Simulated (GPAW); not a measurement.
Consider CaMgAsO4F (Tilasite, C2/c).

```
As Ca Mg F O
1.0
     3.34050   -4.47500    0.00000
     3.34050    4.47500    0.00000
    -2.76477    0.00000    6.48178
As Ca Mg F O
2 2 2 2 8
Direct
  0.32050 0.67950 0.25000
  0.67950 0.32050 0.75000
  0.66780 0.33220 0.25000
  0.33220 0.66780 0.75000
  0.00000 0.00000 0.00000
  0.00000 0.00000 0.50000
  0.91810 0.08190 0.25000
  0.08190 0.91810 0.75000
  0.67160 0.10140 0.87950
  0.89860 0.32840 0.62050
  0.32840 0.89860 0.12050
  0.10140 0.67160 0.37950
  0.61410 0.74170 0.42290
  0.25830 0.38590 0.07710
  0.38590 0.25830 0.57710
  0.74170 0.61410 0.92290
```

Absorber: atom 7, with 2 Mg at 1.91 Å and 1 Ca at 2.24 Å (distorted trigonal planar, site symmetry 2). Method: GPAW, LDA, full core hole (charged cell), 16-atom cell with 5.6 Å between holes, 4×4×3 k points, dipole transitions, Gaussian full width 0.9 eV up to 4 eV, rising linearly to 3.5 eV at 25 eV.

**Question.** Where do the maxima of the F K edge fall?

Main maxima up to 24 eV above the zero (height): 4.9 eV (1.43), 8.0 eV (2.93), 12.6 eV (0.92) and 23.7 eV (1.19). A K edge sees empty p states on the absorber. The total-energy difference plus the lowest empty eigenvalue puts the zero at 690.46 eV. One term is added: -9.89 eV, since the hole is spin-paired here and a spin-polarised one costs that much less in the free atom (computed apart). The photon energy is then 680.57 eV. The functional and the charged cell's background leave an error in such absolute values: in the free atom LDA prices this hole 4.7 eV below PBE (computed apart), and PBE is itself good to a few eV.

The F K spectrum (energy from the lowest empty level; intensity scaled to a mean of 1 over the first 20 eV; polarised curves are means over the symmetry-equivalent atoms):

| E (eV) | isotropic | ε ∥ x | ε ∥ y | ε ∥ z |
| --- | --- | --- | --- | --- |
| -2.0 | 0.00 | 0.00 | 0.00 | 0.00 |
| -1.5 | 0.00 | 0.00 | 0.00 | 0.00 |
| -1.0 | 0.00 | 0.00 | 0.00 | 0.00 |
| -0.5 | 0.00 | 0.00 | 0.00 | 0.00 |
| 0.0 | 0.01 | 0.01 | 0.01 | 0.01 |
| 0.5 | 0.05 | 0.04 | 0.04 | 0.07 |
| 1.0 | 0.14 | 0.12 | 0.09 | 0.20 |
| 1.5 | 0.30 | 0.31 | 0.16 | 0.43 |
| 2.0 | 0.44 | 0.56 | 0.18 | 0.58 |
| 2.5 | 0.70 | 1.17 | 0.22 | 0.72 |
| 3.0 | 0.84 | 1.10 | 0.66 | 0.76 |
| 3.5 | 1.00 | 0.85 | 1.29 | 0.88 |
| 4.0 | 1.10 | 0.79 | 1.68 | 0.83 |
| 4.5 | 1.34 | 0.75 | 2.57 | 0.71 |
| 5.0 | 1.42 | 0.89 | 2.71 | 0.66 |
| 5.5 | 1.36 | 1.01 | 2.41 | 0.64 |
| 6.0 | 1.48 | 1.20 | 2.49 | 0.74 |
| 6.5 | 1.78 | 1.59 | 2.68 | 1.06 |
| 7.0 | 2.13 | 2.05 | 2.64 | 1.71 |
| 7.5 | 2.61 | 2.62 | 2.32 | 2.88 |
| 8.0 | 2.93 | 2.96 | 1.71 | 4.12 |
| 8.5 | 2.63 | 2.66 | 1.05 | 4.19 |
| 9.0 | 1.82 | 1.91 | 0.57 | 2.97 |
| 9.5 | 1.10 | 1.20 | 0.31 | 1.78 |
| 10.0 | 0.77 | 0.81 | 0.24 | 1.27 |
| 10.5 | 0.71 | 0.69 | 0.27 | 1.17 |
| 11.0 | 0.75 | 0.70 | 0.37 | 1.18 |
| 11.5 | 0.82 | 0.72 | 0.52 | 1.21 |
| 12.0 | 0.88 | 0.70 | 0.69 | 1.25 |
| 12.5 | 0.92 | 0.65 | 0.84 | 1.26 |
| 13.0 | 0.91 | 0.58 | 0.93 | 1.21 |
| 13.5 | 0.85 | 0.51 | 0.94 | 1.09 |
| 14.0 | 0.75 | 0.46 | 0.87 | 0.92 |
| 14.5 | 0.64 | 0.42 | 0.77 | 0.75 |
| 15.0 | 0.56 | 0.40 | 0.66 | 0.61 |
| 15.5 | 0.51 | 0.43 | 0.58 | 0.53 |
| 16.0 | 0.51 | 0.48 | 0.55 | 0.50 |
| 16.5 | 0.54 | 0.56 | 0.56 | 0.52 |
| 17.0 | 0.59 | 0.63 | 0.58 | 0.56 |
| 17.5 | 0.64 | 0.69 | 0.62 | 0.60 |
| 18.0 | 0.67 | 0.72 | 0.65 | 0.65 |
| 18.5 | 0.71 | 0.73 | 0.69 | 0.71 |
| 19.0 | 0.75 | 0.73 | 0.73 | 0.79 |
| 19.5 | 0.80 | 0.74 | 0.78 | 0.89 |
| 20.0 | 0.87 | 0.76 | 0.84 | 1.00 |
| 20.5 | 0.93 | 0.79 | 0.91 | 1.10 |
| 21.0 | 1.00 | 0.84 | 0.97 | 1.19 |
| 21.5 | 1.06 | 0.90 | 1.03 | 1.25 |
| 22.0 | 1.11 | 0.98 | 1.07 | 1.29 |
| 22.5 | 1.15 | 1.05 | 1.09 | 1.31 |
| 23.0 | 1.18 | 1.11 | 1.10 | 1.31 |
| 23.5 | 1.19 | 1.16 | 1.10 | 1.30 |
| 24.0 | 1.18 | 1.18 | 1.10 | 1.27 |
| 24.5 | 1.17 | 1.20 | 1.11 | 1.22 |
| 25.0 | 1.16 | 1.21 | 1.13 | 1.14 |
| 25.5 | 1.15 | 1.22 | 1.17 | 1.06 |
| 26.0 | 1.13 | 1.23 | 1.21 | 0.96 |
| 26.5 | 1.12 | 1.23 | 1.25 | 0.88 |
| 27.0 | 1.10 | 1.22 | 1.28 | 0.80 |
| 27.5 | 1.08 | 1.20 | 1.31 | 0.73 |
| 28.0 | 1.06 | 1.18 | 1.33 | 0.68 |
| 28.5 | 1.05 | 1.14 | 1.35 | 0.65 |
| 29.0 | 1.04 | 1.11 | 1.37 | 0.64 |
| 29.5 | 1.03 | 1.07 | 1.38 | 0.64 |
| 30.0 | 1.02 | 1.04 | 1.37 | 0.65 |

The holes are only 5.6 Å apart, so the shape is probably not converged with cell size; no larger cell was run here. The mesh is coarse (0.32 Å⁻¹ between points), so small maxima may be mesh ripples. The structure is a published determination, not relaxed.

Wall times of the underlying runs (GPAW, LDA, CaMgAsO4F, 16 atoms, cutoff 500 eV), all on 4 MPI ranks of Intel Xeon Platinum 8488C (Sapphire Rapids), shared host:

| run | k-mesh | spectrum's k-mesh | empty bands | core hole | wall time |
| --- | --- | --- | --- | --- | --- |
| SCF | 4×4×3 | – | – | – | 65 s |
| core-level spectrum | 3×3×3 | 4×4×3 | 118 | FCH | 1.9 min |

[Banner, clock and machine lines of the logs are left out without a mark of their own.]

[Logs are printed without paths, hosts, clocks, repeated set-up lines and the standing remarks that a program may print on its own settings, such as how far it seeks lower states.]

[Hosts, paths, dates, database ids (printed as entryN), source tags and the programs' standing remarks are cut or masked in the printed files.]

[Lists of maxima count a maximum above −3 eV only where it reaches 4 % of the highest in the window and stands out from its surroundings by 2 % of it (1.5 % where it reaches 55 %); shoulders and weaker maxima are passed over, and of the rest the first, up to two pre-edge ones and the few strongest are named.]
